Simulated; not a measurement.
# GdN: which magnetic order is lowest

Does GdN prefer parallel or opposed moments?

Main program and level: unnamed code; PBEsol with U = 6 eV on Gd f; plane-wave spin-polarised DFT, collinear, default PAW files, self-consistent single point.

Report form: the programs' logs are mostly left out.

The database entry behind the starting cell differs from later determinations by our own check (about 0.3 % long), so it need not match the best structure at ambient conditions.

### Step 1. Set-up

Symmetry: Fm-3m, No. 225, cubic system. The conventional cell has a = 4.999 Å, b = 4.999 Å, c = 4.999 Å, α = 90.00°, β = 90.00°, γ = 90.00°. Gd has 6 N at 2.50 Å nearest. Nearest to N lie 6 Gd at 2.50 Å. Farther neighbours and most contacts between anions are not listed.

### Step 2. Start 1: ferro +

A self-consistent run from these starting moments shows which magnetic state they lead to.

All moments start parallel, the simplest order.

input.yaml

```yaml
crystal:
  lattice:
    - [0.0, 2.4995, 2.4995]
    - [2.4995, 0.0, 2.4995]
    - [2.4995, 2.4995, 0.0]
  atoms:
    - { symbol: Gd, position: [0.0, 0.0, 0.0], spin: 7.0 }
    - { symbol: "N", position: [0.5, 0.5, 0.5] }
magnetization:
  spin_polarized: true
kpoints:
  mp_grid: { grid: [10, 10, 10] }
hamiltonian:
  xc: pbesol
  hubbard:
    sites: [{ species: Gd, l: f, u_eff: 6.0 }]
    projectors: ortho-atomic
scf:
  occupations: { method: fermi_dirac, width: 0.1 }
  lower_state_search: "off"
checkpoint:
  write: ground.run
  compress: false
  write_wavefunctions: false
  write_every: 100000
```

On the command line:

```
$ dft run input.yaml --threads 4 --pin off --max-ram 8192MiB --backend cpu --events-out ev --progress --plain --runs-dir out
```

Wall time 1.1 s (4 threads of Arm Neoverse V2, shared host); peak memory 0.32 GiB.

Site moment by atom:

| atom | site moment (μB) |
| --- | --- |
| Gd1 | 6.93 |
| N2 | -0.15 |

The run ends ferromagnetic, with moments up to 6.93 μB.

### Step 3. Order 2, typed as antiferro q=(0,1/2,1/2) +−

Wavevectors q are in fractions of the reciprocal vectors of the first cell as typed.

Now an order with opposed moments, at the same cutoff and smearing.

The cell is doubled to 4 atoms to hold this order.

input.yaml, the sections that differ from step 2:

```yaml
crystal:
  lattice:
    - [0.0, 2.4995, 2.4995]
    - [4.999, 0.0, 4.999]
    - [4.999, 2.4995, 2.4995]
  atoms:
    - { symbol: Gd, position: [0.0, 0.0, 0.0], spin: 7.0 }
    - { symbol: Gd, position: [0.0, 0.5, 0.0], spin: -7.0 }
    - { symbol: "N", position: [0.5, 0.0, 0.5] }
    - { symbol: "N", position: [0.5, 0.5, 0.5] }
kpoints:
  mp_grid: { grid: [10, 5, 10] }
# magnetization, hamiltonian, scf, checkpoint: as in step 2
```

Elapsed: 2.8 s, on 4 threads; peak memory 0.53 GiB.

Site moment by atom:

| atom | site moment (μB) |
| --- | --- |
| Gd1 | 6.92 |
| Gd2 | -6.92 |
| N3 | 0.05 |
| N4 | -0.05 |

The run ends antiferromagnetic, with moments up to 6.92 μB, 5.69 meV an atom above the first run in free energy.

### Step 4. Order 3, typed as antiferro q=(0,0,1/2) +−

The density is converged from the given moments; the state reached depends on that start.

The cell is doubled to 4 atoms to hold this order.

This run holds the same structure in another cell (b 7.070 → 3.535 Å, c 6.122 → 7.070 Å, α 30.0 → 60.0°, β 54.7 → 60.0°).

input.yaml, the sections that differ from step 3:

```yaml
crystal:
  lattice:
    - [0.0, 2.4995, 2.4995]
    - [2.4995, 0.0, 2.4995]
    - [4.999, 4.999, 0.0]
  atoms:
    - { symbol: Gd, position: [0.0, 0.0, 0.0], spin: 7.0 }
    - { symbol: Gd, position: [0.0, 0.0, 0.5], spin: -7.0 }
    - { symbol: "N", position: [0.5, 0.5, 0.25] }
    - { symbol: "N", position: [0.5, 0.5, 0.75] }
kpoints:
  mp_grid: { grid: [10, 10, 5] }
# magnetization, hamiltonian, scf, checkpoint: as in step 3
```

Elapsed: 3.1 s, on 4 threads; peak memory 0.52 GiB; 12 s of CPU time.

Site moment by atom:

| atom | site moment (μB) |
| --- | --- |
| Gd1 | 6.92 |
| Gd2 | -6.92 |
| N3 | 0.00 |
| N4 | 0.00 |

The run ends antiferromagnetic, with moments up to 6.92 μB, 5.14 meV an atom above the first run in free energy.

### Step 5. The states side by side

Lowest of the starts tried; no proof of the ground state. Ranking, by row:

| typed order | final state | order kept | energy over the lowest (meV an atom) | energy (meV a magnetic atom) | largest moment (μB) | net moment (μB a cell) | atoms |
| --- | --- | --- | --- | --- | --- | --- | --- |
| ferro + | ferromagnetic | yes | 0 | 0 | 6.933 | 6.999 | 2 |
| antiferro q=(0,0,1/2) +- | antiferromagnetic | yes | 5.143 | 10.29 | 6.924 | 0 | 4 |
| antiferro q=(0,1/2,1/2) +- | antiferromagnetic | yes | 5.686 | 11.37 | 6.918 | 0 | 4 |

### Step 6. Check by the couplings

Couplings from a run on the lowest state (constrained moments), the nearest shells, then any above a tenth of the largest J:

| pair | distance (Å) | mean J (meV) | range within the shell (meV) |
| --- | --- | --- | --- |
| Gd–Gd | 3.53 | 0.642 | 0 |
| Gd–Gd | 5.00 | 0.102 | 0 |
| Gd–Gd | 6.12 | 0.0107 | 0 |
| Gd–Gd | 7.07 | 0.0339 | 0 |
| Gd–Gd | 7.90 | 0.0201 | 0 |
| Gd–Gd | 8.66 | 0.00211 | 0 |
| Gd–Gd | 9.35 | 0.00234 | 0 |
| Gd–Gd | 10.00 | 0.00623 | 0 |

With E = −Σ J e·e over ordered pairs, summed pair by pair out to 11.18 Å, the orders cost (meV a magnetic atom):

| typed order | self-consistent | from the couplings |
| --- | --- | --- |
| ferro + | 0.0 | 0.0 |
| antiferro q=(0,0,1/2) +- | 10.3 | 10.2 |
| antiferro q=(0,1/2,1/2) +- | 11.4 | 11.6 |

### Step 7. Outcome

* lowest state found: ferromagnetic (typed ferro +)
* largest site moment in that state: 6.93 μB
* net moment a cell in that state: 7 μB
* next state: antiferromagnetic, 10.3 meV a magnetic atom higher

What this shows: Of the runs that finished, the ferromagnetic state from the start «ferro +» lies lowest, with moments up to 6.93 μB, 10 meV a magnetic atom below the next, an antiferromagnetic state. The moments on Gd change by no more than 1 % between the orders, so they keep their size. The couplings rank the orders as the self-consistent runs do; the largest miss is 0.215 meV, on an order at 11.4 meV.

What this leaves open: Only free energies at a smearing of 0.1 eV are compared; with states at the Fermi level the differences shift at zero width. Only 3 distinct end states were reached, which is no proof of the ground state: further patterns and wavevectors are not in the ranking. The cell is a database entry; whether it is the phase that this substance takes at low temperature was not checked, so the results belong to this structure alone. The program's own search for lower states was off in the run that this rests on. The 4f shell is half filled, so it carries no orbital moment to first order.

[Logs and program files are shortened in this print: banners, set-up blocks, solver, clock and traceback lines can be left out without a mark of their own.]

[Logs are printed without paths, hosts, clocks, repeated set-up lines and the standing remarks that a program may print on its own settings, such as how far it seeks lower states.]

[Hosts, paths, dates, database ids (printed as entryN), source tags and the programs' standing remarks are cut or masked in the printed files.]

[Where a cell is said to come from a database of computed structures, the database is the Materials Project.]
